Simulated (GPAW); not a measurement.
# F K-edge XANES of KCrF3 (P4/mmm), part 2 of 3

How does the F K edge of KCrF3 (P4/mmm) move when the bonds are compressed or stretched?

GPAW 26.7.0; X-ray absorption from dipole matrix elements to empty bands, plane-wave PAW LDA.

So far. Step 2 (The field without a hole): The mesh shows no gap, so the system is treated as a metal and the core electron is put at the Fermi level (neutral cell).

## Step 4: Spectrum with XCH, F atom 3

The holes are 5.8 Å apart. In GPAW the data set carries the hole's charge, so charge=0 means a charged cell and charge=-1 a neutral one. The excited electron is kept in the cell, where it fills the lowest empty states and screens the hole. After the field has converged, empty bands are computed with the density fixed and the dipole matrix elements are summed.

The absorber has 2 Cr at 2.05 Å (linear, site symmetry mmm).

Contents of xas.py:

```python
import numpy as np
from ase import Atoms
from ase.parallel import parprint, paropen
from gpaw import GPAW, PW, FermiDirac, Mixer, MixerDif, setup_paths
from gpaw.test import gen
setup_paths.insert(0, '.')
gen('F', name='fch1s', xcname='LDA', corehole=(1, 0, 1), write_xml=True)
from gpaw.mpi import world
world.barrier()

atoms = Atoms('Cr2K2F6',
    cell=[[-4.09361, 4.09361, 0],
     [-4.09361, -4.09361, 0],
     [4.09361, 0, 4.600637]],
    scaled_positions=[[0, 0, 0],
     [0.5, 0.5, 0],
     [0.25, 0.75, 0.5],
     [0.75, 0.25, 0.5],
     [0.75, 0.75, 0],
     [0.25, 0.25, 0],
     [0.25, 0.75, 0],
     [0.75, 0.25, 0],
     [0.25, 0.25, 0.5],
     [0.75, 0.75, 0.5]],
    magmoms=[3.0, 3.0, 0.0, 0.0, 0.0, 0.0, 0.0, 0.0, 0.0, 0.0],
    pbc=True)
atoms.calc = calc = GPAW(legacy_gpaw=True, mode=PW(500), xc='LDA', setups={4: 'fch1s'},
    kpts={'size': (4, 4, 4), 'gamma': True}, occupations=FermiDirac(0.1),
    charge=-1, mixer=MixerDif(0.05, 8, 50), maxiter=150,
    convergence={'density': 0.0001}, txt='scf.txt')
energy = atoms.get_potential_energy() + calc.get_reference_energy()
ef = calc.get_fermi_level()
out = dict(energy=energy, fermi=ef, forces=atoms.get_forces().tolist(), magmoms=atoms.get_magnetic_moments().tolist())
parprint(f'all-electron energy {energy:.4f} eV, Fermi level {ef:.4f} eV')
ev = np.array([[calc.get_eigenvalues(k, s) for k in range(len(calc.get_ibz_k_points()))] for s in range(calc.get_number_of_spins())])
out['homo'], out['lumo'], out['counts'] = ev[ev < ef].max(), ev[ev > ef].min(), sorted(set((ev < ef).sum((0, 2)).tolist()))
out['filled'] = (ev[:, 0] < ef).sum(1).tolist()

from ase.units import Ha
from gpaw.xas import dipole_matrix_elements
nb = int(calc.get_number_of_electrons() / 2) + 105
top, nb = nb, nb + 8 + nb // 12
nscf = calc.fixed_density(kpts={'size': (5, 5, 5), 'gamma': True}, nbands=nb,
    convergence={'bands': top, 'eigenstates': 1e-5}, maxiter=60, txt='nscf.txt')
cell = atoms.cell.array
ops = [cell.T @ U.T @ np.linalg.inv(cell.T) for U in nscf.wfs.kd.symmetry.op_scc]
E = np.arange(-6, 34, 0.1)
fwhm = np.interp(E, [4, 25], [0.9, 3.5])
Y, X, zero, highest = 0, 0, 1e9, 1e9
for spin in range(nscf.get_number_of_spins()):
    wfs = nscf.wfs
    A = dipole_matrix_elements(wfs.setups[4])
    eps = np.zeros((wfs.kd.nibzkpts, nb))
    d = np.zeros((3, A.shape[1], wfs.kd.nibzkpts, nb), complex)
    for kpt in wfs.kpt_u:
        if kpt.s == spin and 4 in kpt.P_ani:
            eps[kpt.k] = kpt.eps_n * Ha
            d[:, :, kpt.k] = (kpt.weight * wfs.nspins / 2) ** 0.5 * np.inner(A, kpt.P_ani[4])
    world.sum(eps)
    world.sum(d)
    T = np.einsum('amkn,bmkn->abkn', d, d.conj()).real
    T = sum(np.einsum('ai,ijkn,bj->abkn', R, T, R) for R in ops) / len(ops)
    empty = eps > ef
    zero, highest = min(zero, eps[empty].min()), min(highest, eps[:, top - 1].min())
    lines = [(eps, T, empty)] if spin == 0 else lines + [(eps, T, empty)]
for eps, T, empty in lines:
    f = np.einsum('aakn->akn', T).reshape(3, -1)
    x = eps.ravel() - zero
    w = np.interp(x, E, fwhm) / 2.35482
    g = np.exp(-0.5 * ((E[:, None] - x) / w) ** 2) / (w * (2 * np.pi) ** 0.5)
    Y = Y + (f * empty.ravel()) @ g.T
    X = X + (f * ~empty.ravel()) @ g.T
out.update(E=E.round(2).tolist(), xas=Y.tolist(), xes=X.tolist(), zero=zero, valid=highest - zero, nk=len(eps), nb=nb)
for i in range(0, len(E), 10):
    parprint(f'{E[i]:7.2f}', *(f'{v:10.3e}' for v in Y[:, i]))
import json
with paropen('out.json', 'w') as f:
    json.dump(out, f)
```

On the command line:

```
$ OMP_NUM_THREADS=1 mpirun -n 2 gpaw python xas.py
```

Numbers of over 12 decimals in the logs are rounded to 6 here.

Output:

```text
Input parameters:
  charge: -1
  convergence: {density: 0.0001}
  kpts: {gamma: True,
         size: (4, 4, 4)}
  maxiter: 150
  mixer: {backend: pulay,
          beta: 0.05,
          method: difference,
          nmaxold: 8,
          weight: 50}
  mode: {ecut: 500.0,
         name: pw}
  occupations: {fixmagmom: False,
                name: fermi-dirac,
                width: 0.1}
  setups: {4: fch1s}

Initialize ...

[... PAW data sets ...]

Reference energy: -105225.138554  # eV

Spin-polarized calculation.
Initial magnetic moment: 6.000000

[... convergence settings ...]
Symmetries present (total): 4
  [... symmetry matrices ...]

64 k-points: 4 x 4 x 4 Monkhorst-Pack grid + [1/8,1/8,1/8]
18 k-points in the irreducible part of the Brillouin zone
       k-points in crystal coordinates                weights
   0:     0.00000000    0.00000000    0.00000000          1/64
   1:     0.00000000    0.00000000    0.25000000          2/64
   2:     0.00000000    0.00000000    0.50000000          1/64
   3:     0.25000000   -0.25000000    0.00000000          2/64
   4:     0.25000000   -0.25000000    0.25000000          4/64
   5:     0.25000000   -0.25000000    0.50000000          2/64
   6:     0.25000000    0.00000000    0.00000000          8/64
   7:     0.25000000    0.00000000    0.50000000          8/64
   8:     0.25000000    0.25000000   -0.25000000          2/64
   9:     0.25000000    0.25000000    0.25000000          2/64
          ...
  17:     0.50000000    0.50000000    0.50000000          1/64

Wave functions: Plane wave expansion
  Cutoff energy: 500.000 eV
  Number of coefficients (min, max): 3895, 3942
  Pulay-stress correction: 0.000000 eV/Ang^3 (de/decut=0.000000)
  Using FFTW library
  Wavefunction extrapolation:
    Improved wavefunction reuse through dual PAW basis

Occupation numbers: Fermi-Dirac:
  width: 0.1000  # eV

Eigensolver
   Davidson(niter=2)

Densities:
  Coarse grid: 32*32*32 grid
  Fine grid: 64*64*64 grid
  Total Charge: 0.000000

Density mixing:
  Method: difference
  Backend: pulay
  Linear mixing parameter: 0.05
  old densities: 8
  Width of damping distribution: 1.1
  Damping of long wavelength oscillations: 50

[... Hamiltonian set-up ...]
Number of atoms: 10
Number of atomic orbitals: 52
Number of bands in calculation: 52
Number of valence electrons: 73
Bands to converge: occupied

... initialized

Initializing position-dependent things.

Density initialized from atomic densities
Creating initial wave functions:
  52 bands from LCAO basis set

                    K
             F          F
                 K
               F
        F    Cr    F    Cr
            F

Atomic positions and initial magnetic moments

Positions:
   0 Cr     0.000000    0.000000    0.000000    ( 0.0000,  0.0000,  3.0000)
   1 Cr    -4.093610    0.000000    0.000000    ( 0.0000,  0.0000,  3.0000)
   2 K     -2.046805   -2.046805    2.300318    ( 0.0000,  0.0000,  0.0000)
   3 K     -2.046805    2.046805    2.300318    ( 0.0000,  0.0000,  0.0000)
   4 F     -6.140415    0.000000    0.000000    ( 0.0000,  0.0000,  0.0000)
   5 F     -2.046805    0.000000    0.000000    ( 0.0000,  0.0000,  0.0000)
   6 F     -4.093610   -2.046805    0.000000    ( 0.0000,  0.0000,  0.0000)
   7 F     -4.093610    2.046805    0.000000    ( 0.0000,  0.0000,  0.0000)
   8 F      0.000000    0.000000    2.300318    ( 0.0000,  0.0000,  0.0000)
   9 F     -4.093610    0.000000    2.300318    ( 0.0000,  0.0000,  0.0000)

Unit cell:
           periodic     x           y           z      points  spacing
  1. axis:    yes   -4.093610    4.093610    0.000000    32     0.1531
  2. axis:    yes   -4.093610   -4.093610    0.000000    32     0.1531
  3. axis:    yes    4.093610    0.000000    4.600637    32     0.1438

  Lengths:   5.789239   5.789239   6.158206
  Angles:  118.037063 118.037063  90.000000

[...]
iter:  39   -83.809420c  -7.26  -4.86c   +8.9026
iter:  40   -83.809426c  -7.94c -5.16c   +8.9026

Converged after 40 iterations.

Dipole moment: (-0.974436, 0.000000, 0.000000) |e|*Ang

Total magnetic moment: (0.000000, 0.000000, 8.902647)
Local magnetic moments:
   0 Cr ( 0.000000,  0.000000,  3.726077)
   1 Cr ( 0.000000,  0.000000,  3.726077)
   2 K  ( 0.000000,  0.000000,  0.005211)
   3 K  ( 0.000000,  0.000000,  0.005211)
   4 F  ( 0.000000,  0.000000, -0.067535)
   5 F  ( 0.000000,  0.000000,  0.032943)
   6 F  ( 0.000000,  0.000000,  0.029490)
   7 F  ( 0.000000,  0.000000,  0.029490)
   8 F  ( 0.000000,  0.000000,  0.030327)
   9 F  ( 0.000000,  0.000000,  0.030327)

Energy contributions relative to reference atoms: (reference = -105225.138554)

Kinetic:        +71.997686
Potential:      -77.116360
External:        +0.000000
XC:             -78.840068
Entropy (-ST):   -0.086390
Local:           +0.192511
SIC:             +0.000000
--------------------------
Free energy:    -83.852621
Extrapolated:   -83.809426

Spin contamination: 1.551424 electrons
Showing only first 2 kpts
                      Up                     Down
 Kpt  Band  Eigenvalues  Occupancy  Eigenvalues  Occupancy
  0    34      3.85433    1.00000      6.83826    0.00001
  0    35      4.36282    1.00000      6.95785    0.00000
  0    36      4.48678    0.99999      7.58560    0.00000
  0    37      4.60129    0.99998      7.63336    0.00000

  1    34      4.02546    1.00000      7.04933    0.00000
  1    35      4.30518    1.00000      7.16588    0.00000
  1    36      4.65299    0.99997      7.40589    0.00000
  1    37      4.65344    0.99997      7.75559    0.00000

Fermi level: 5.68659

No gap
No difference between direct/indirect transitions

Forces in eV/Ang:
  0 Cr   -2.64757    0.00000    0.00000
  1 Cr    2.64757    0.00000    0.00000
  2 K     0.00000    0.00000    0.00000
  3 K     0.00000    0.00000   -0.00000
  4 F     0.00000    0.00000    0.00000
  5 F     0.00000    0.00000    0.00000
  6 F     0.00000    0.00000    0.00000
  7 F     0.00000   -0.00000    0.00000
  8 F     0.00000    0.00000   -0.00000
  9 F     0.00000    0.00000    0.00000
Scalar-relativistic atomic LDA calculation for F (Fluorine, Z=9)
Core hole in 1s state (1s occupation: 1.0)
300 radial gridpoints.
|------------------------------------------------|
|------------------------------------------------|
[... the atom generator's iteration count ...]

Energy contributions:
-------------------------
Kinetic:      +73.074518
XC:            -7.529720
Potential:   -138.883139
-------------------------
Total:        -73.338341

state      eigenvalue         ekin         rmax
-----------------------------------------------
1s^1.0 :   -27.508849    38.870947        0.112
2s^2.0 :    -1.877741     5.094802        0.712
2p^5.0 :    -1.212468     4.802793        0.605
-----------------------------------------------
(units: Bohr and Hartree)

Generating PAW setup
Kinetic energy of the core from tauc = 38.910803
Cutoffs:
rc(s)=1.200
rc(p)=1.200
rc(d)=1.200
rc(vbar)=1.080
rc(comp)=1.200
rc(nct)=1.200

Kinetic energy of the core states: 38.870947
Charge: 1.0
Core electrons: 1.0
Valence electrons: 7.0
Pseudo-core charge: 0.000102
Shape function alpha=6.944
Pseudo-electron charge 5.398325
state    eigenvalue         norm
--------------------------------
2s(2) :    -1.877741     1.039630
*s    :    -0.877741
2p(5) :    -1.212468     0.663793
*p    :    -0.212468
*d    :     0.000000
--------------------------------

Diagonalizing with gridspacing h=0.050

state   all-electron     PAW
-------------------------------
2s:      -1.877741    -1.879888
2p:      -1.212468    -1.215269
*d:                   -0.058611
*f:                   -0.013370
-------------------------------
<dir> UserWarning: Initial realspace grid (30,30,32) inconsistent with symmetries.
  warnings.warn(
<dir> UserWarning: Using symmetrized grid: (32,32,32).

  warnings.warn('Using symmetrized grid: ({},{},{}).\n'.format(*N_c))
<dir> UserWarning: Initial realspace grid (30,30,32) inconsistent with symmetries.
  warnings.warn(
<dir> UserWarning: Using symmetrized grid: (32,32,32).

  warnings.warn('Using symmetrized grid: ({},{},{}).\n'.format(*N_c))
all-electron energy -105308.9480 eV, Fermi level 5.6866 eV
  -6.00  1.300e-59  7.741e-61  4.282e-62
  -5.00  3.257e-43  1.841e-44  1.115e-45
  -4.00  9.098e-30  4.666e-31  3.227e-32
  -3.00  2.941e-19  1.269e-20  1.113e-21
  -2.00  1.170e-11  3.796e-13  5.347e-14
  -1.00  6.243e-07  1.492e-08  5.529e-09
  -0.00  5.893e-05  2.822e-06  3.322e-06
[...]
31.00  8.403e-05  7.748e-05  7.012e-05
  32.00  6.265e-05  6.800e-05  6.071e-05
  33.00  5.717e-05  6.685e-05  5.444e-05
```

It took 7.3 min on 2 MPI ranks of Arm Neoverse V2, shared host; peak memory 0.73 GiB.

The F K spectrum, F atom 3, excited-electron core hole (neutral cell) (energy from the lowest empty level; intensity scaled to a mean of 1 over the first 20 eV; polarised curves are means over the symmetry-equivalent atoms):

```
E (eV)  isotropic  ε ⊥ c  ε ∥ c
  -2.0       0.00   0.00   0.00
  -1.5       0.00   0.00   0.00
  -1.0       0.00   0.01   0.00
  -0.5       0.07   0.10   0.00
   0.0       0.34   0.49   0.05
   0.5       0.64   0.79   0.32
   1.0       0.97   0.85   1.22
   1.5       1.31   1.02   1.90
   2.0       1.13   1.12   1.16
   2.5       1.28   1.55   0.76
   3.0       1.80   2.07   1.25
   3.5       2.12   2.22   1.91
   4.0       1.95   1.96   1.94
   4.5       1.45   1.35   1.65
   5.0       1.09   1.02   1.23
   5.5       1.04   1.10   0.93
   6.0       1.13   1.31   0.77
   6.5       1.27   1.55   0.71
   7.0       1.40   1.69   0.81
   7.5       1.32   1.56   0.84
   8.0       1.09   1.29   0.70
   8.5       0.88   1.07   0.50
   9.0       0.77   0.99   0.32
   9.5       0.71   0.95   0.21
  10.0       0.63   0.86   0.19
  10.5       0.54   0.70   0.21
  11.0       0.46   0.56   0.25
  11.5       0.43   0.49   0.33
  12.0       0.49   0.49   0.48
  12.5       0.62   0.55   0.76
  13.0       0.80   0.64   1.12
  13.5       0.98   0.75   1.44
  14.0       1.12   0.88   1.60
  14.5       1.20   1.03   1.55
  15.0       1.23   1.15   1.39
  15.5       1.20   1.20   1.21
  16.0       1.12   1.14   1.07
  16.5       0.99   1.00   0.96
  17.0       0.85   0.84   0.88
  17.5       0.74   0.70   0.82
  18.0       0.66   0.59   0.80
  18.5       0.63   0.52   0.83
  19.0       0.63   0.49   0.92
  19.5       0.67   0.49   1.03
  20.0       0.73   0.52   1.14
  20.5       0.80   0.59   1.23
  21.0       0.88   0.67   1.31
  21.5       0.97   0.78   1.36
  22.0       1.04   0.88   1.38
  22.5       1.10   0.96   1.38
  23.0       1.12   1.01   1.34
  23.5       1.11   1.03   1.27
  24.0       1.08   1.03   1.18
  24.5       1.04   1.02   1.07
  25.0       1.00   1.02   0.97
  25.5       0.99   1.04   0.89
  26.0       1.01   1.09   0.84
  26.5       1.06   1.18   0.82
  27.0       1.14   1.30   0.82
  27.5       1.24   1.44   0.85
  28.0       1.35   1.58   0.90
  28.5       1.45   1.69   0.96
  29.0       1.50   1.73   1.04
  29.5       1.50   1.70   1.11
  30.0       1.45   1.60   1.15
  30.5       1.35   1.45   1.15
```

Main maxima below 24 eV (height): 1.5 eV (1.31), 3.6 eV (2.14), 7.1 eV (1.40), 15.0 eV (1.23) and 23.1 eV (1.12). A K edge sees empty p states; the first features are F p mixed into the empty d states of the Cr neighbours, and the broad ones above probably into the cations' higher empty bands.

The total-energy difference is 680.00 eV. The functional leaves an error in such absolute values: in the free atom LDA prices this hole 4.7 eV below PBE (computed apart), and PBE is itself good to a few eV.

## Step 5: Reference energy of the supercell

The cell changes for the next run, so it gets a reference energy of its own.

The cell differs from the one that the last finished run ended in (a 5.789 → 5.610 Å, b 5.789 → 5.610 Å, c 6.158 → 5.968 Å).

Contents of scf.py:

```python
import numpy as np
from ase import Atoms
from ase.parallel import parprint, paropen
from gpaw import GPAW, PW, FermiDirac, Mixer, MixerDif, setup_paths
from gpaw.test import gen
setup_paths.insert(0, '.')
gen('F', name='nch1s', xcname='LDA', corehole=(1, 0, 0), write_xml=True)
from gpaw.mpi import world
world.barrier()

atoms = Atoms('Cr2K2F6',
    cell=[[-3.9669214, 3.9669214, 0],
     [-3.9669214, -3.9669214, 0],
     [3.9669214, 0, 4.45825698]],
    scaled_positions=[[0, 0, 0],
     [0.5, 0.5, 0],
     [0.25, 0.75, 0.5],
     [0.75, 0.25, 0.5],
     [0.75, 0.75, 0],
     [0.25, 0.25, 0],
     [0.25, 0.75, 0],
     [0.75, 0.25, 0],
     [0.25, 0.25, 0.5],
     [0.75, 0.75, 0.5]],
    magmoms=[3.0, 3.0, 0.0, 0.0, 0.0, 0.0, 0.0, 0.0, 0.0, 0.0],
    pbc=True)
atoms.calc = calc = GPAW(legacy_gpaw=True, mode=PW(500), xc='LDA', setups={4: 'nch1s'},
    kpts={'size': (4, 4, 4), 'gamma': True}, occupations=FermiDirac(0.1),
    charge=0, mixer=MixerDif(0.05, 8, 50), maxiter=150,
    convergence={'density': 0.0001}, txt='scf.txt')
energy = atoms.get_potential_energy() + calc.get_reference_energy()
ef = calc.get_fermi_level()
out = dict(energy=energy, fermi=ef, forces=atoms.get_forces().tolist(), magmoms=atoms.get_magnetic_moments().tolist())
parprint(f'all-electron energy {energy:.4f} eV, Fermi level {ef:.4f} eV')
ev = np.array([[calc.get_eigenvalues(k, s) for k in range(len(calc.get_ibz_k_points()))] for s in range(calc.get_number_of_spins())])
out['homo'], out['lumo'], out['counts'] = ev[ev < ef].max(), ev[ev > ef].min(), sorted(set((ev < ef).sum((0, 2)).tolist()))
out['filled'] = (ev[:, 0] < ef).sum(1).tolist()
import json
with paropen('out.json', 'w') as f:
    json.dump(out, f)
```

On the command line:

```
$ OMP_NUM_THREADS=1 mpirun -n 2 gpaw python scf.py
```

Output:

```text
Input parameters:
  convergence: {density: 0.0001}
  kpts: {gamma: True,
         size: (4, 4, 4)}
  maxiter: 150
  mixer: {backend: pulay,
          beta: 0.05,
          method: difference,
          nmaxold: 8,
          weight: 50}
  mode: {ecut: 500.0,
         name: pw}
  occupations: {fixmagmom: False,
                name: fermi-dirac,
                width: 0.1}
  setups: {4: nch1s}

Initialize ...

[...]
<dir> UserWarning: Initial realspace grid (30,30,32) inconsistent with symmetries.
  warnings.warn(
<dir> UserWarning: Using symmetrized grid: (32,32,32).

  warnings.warn('Using symmetrized grid: ({},{},{}).\n'.format(*N_c))
<dir> UserWarning: Initial realspace grid (30,30,32) inconsistent with symmetries.
  warnings.warn(
<dir> UserWarning: Using symmetrized grid: (32,32,32).

  warnings.warn('Using symmetrized grid: ({},{},{}).\n'.format(*N_c))
all-electron energy -105989.4645 eV, Fermi level 5.7079 eV
[key lines of the parts left out:]
Converged after 31 iterations.
Dipole moment: (-0.000001, -0.000000, -0.000000) |e|*Ang
Free energy:    -61.034163
Fermi level: 5.70786
```

The job ended after 2 min (2 MPI ranks; peak memory 0.39 GiB).

Reference energy: -105989.465 eV with the cores included.

## Step 6: Spectrum with XCH, F atom 3

Shorter bonds are expected to push antibonding states and scattering resonances up, and longer ones down; the cell is scaled to test that.

Changed against the first core-hole run: volume scale from 1 to 0.91.

Edit xas.py of step 4 so:

```diff
@@ -11,5 +11,5 @@
 atoms = Atoms('Cr2K2F6',
-    cell=[[-4.09361, 4.09361, 0],
-     [-4.09361, -4.09361, 0],
-     [4.09361, 0, 4.600637]],
+    cell=[[-3.9669214, 3.9669214, 0],
+     [-3.9669214, -3.9669214, 0],
+     [3.9669214, 0, 4.45825698]],
     scaled_positions=[[0, 0, 0],
@@ -40,3 +40,3 @@
 from gpaw.xas import dipole_matrix_elements
-nb = int(calc.get_number_of_electrons() / 2) + 105
+nb = int(calc.get_number_of_electrons() / 2) + 96
 top, nb = nb, nb + 8 + nb // 12
```

On the command line:

```
$ OMP_NUM_THREADS=1 mpirun -n 2 gpaw python xas.py
```

Output:

```text
Input parameters:
  charge: -1
  convergence: {density: 0.0001}
  kpts: {gamma: True,
         size: (4, 4, 4)}
  maxiter: 150
  mixer: {backend: pulay,
          beta: 0.05,
          method: difference,
          nmaxold: 8,
          weight: 50}
  mode: {ecut: 500.0,
         name: pw}
  occupations: {fixmagmom: False,
                name: fermi-dirac,
                width: 0.1}
  setups: {4: fch1s}

[...]
warnings.warn(
<dir> UserWarning: Using symmetrized grid: (32,32,32).

  warnings.warn('Using symmetrized grid: ({},{},{}).\n'.format(*N_c))
all-electron energy -105308.7417 eV, Fermi level 6.9229 eV
  -6.00  1.251e-59  4.714e-62  1.552e-62
  -5.00  3.116e-43  1.139e-45  5.180e-46
  -4.00  8.629e-30  3.200e-32  2.062e-32
  -3.00  2.757e-19  1.192e-21  1.058e-21
[...]
32.00  1.014e-04  8.556e-05  7.571e-05
  33.00  7.477e-05  7.226e-05  6.934e-05
[key lines of the parts left out:]
Converged after 52 iterations.
Dipole moment: (-0.904114, -0.000000, -0.000000) |e|*Ang
Free energy:    -83.645589
Fermi level: 6.92288
```

Elapsed: 7 min, on 2 MPI ranks; peak memory 0.73 GiB; 14 min of CPU time.

```
E (eV)  first run  this run
  -2.0       0.00      0.00
  -1.0       0.00      0.00
   0.0       0.34      0.39
   1.0       0.97      1.43
   2.0       1.13      0.92
   3.0       1.80      1.96
   4.0       1.95      1.89
   5.0       1.09      0.86
   6.0       1.13      0.98
   7.0       1.40      1.47
   8.0       1.09      1.29
   9.0       0.77      0.90
  10.0       0.63      0.68
  11.0       0.46      0.47
  12.0       0.49      0.43
  13.0       0.80      0.65
  14.0       1.12      0.95
  15.0       1.23      1.10
  16.0       1.12      1.11
  17.0       0.85      0.97
  18.0       0.66      0.74
  19.0       0.63      0.60
  20.0       0.73      0.61
  21.0       0.88      0.71
  22.0       1.04      0.85
  23.0       1.12      1.00
  24.0       1.08      1.06
  25.0       1.00      1.03
  26.0       1.01      0.96
  27.0       1.14      0.93
  28.0       1.35      1.01
  29.0       1.50      1.20
```

The scaled spectrum changes by 14 % r.m.s. The highest intensity below 16 eV goes from 3.6 eV (2.14) to 3.5 eV (2.20).

The photon energy of the zero moves by +0.72 eV.

(Part 2 of 3 ends here.)

[Banner, clock and machine lines of the logs are left out without a mark of their own.]

[Logs are printed without paths, hosts, clocks, repeated set-up lines and the standing remarks that a program may print on its own settings, such as how far it seeks lower states.]

[Hosts, paths, dates, database ids (printed as entryN), source tags and the programs' standing remarks are cut or masked in the printed files.]

[Lists of maxima count a maximum above −3 eV only where it reaches 4 % of the highest in the window and stands out from its surroundings by 2 % of it (1.5 % where it reaches 55 %); shoulders and weaker maxima are passed over, and of the rest the first, up to two pre-edge ones and the few strongest are named.]
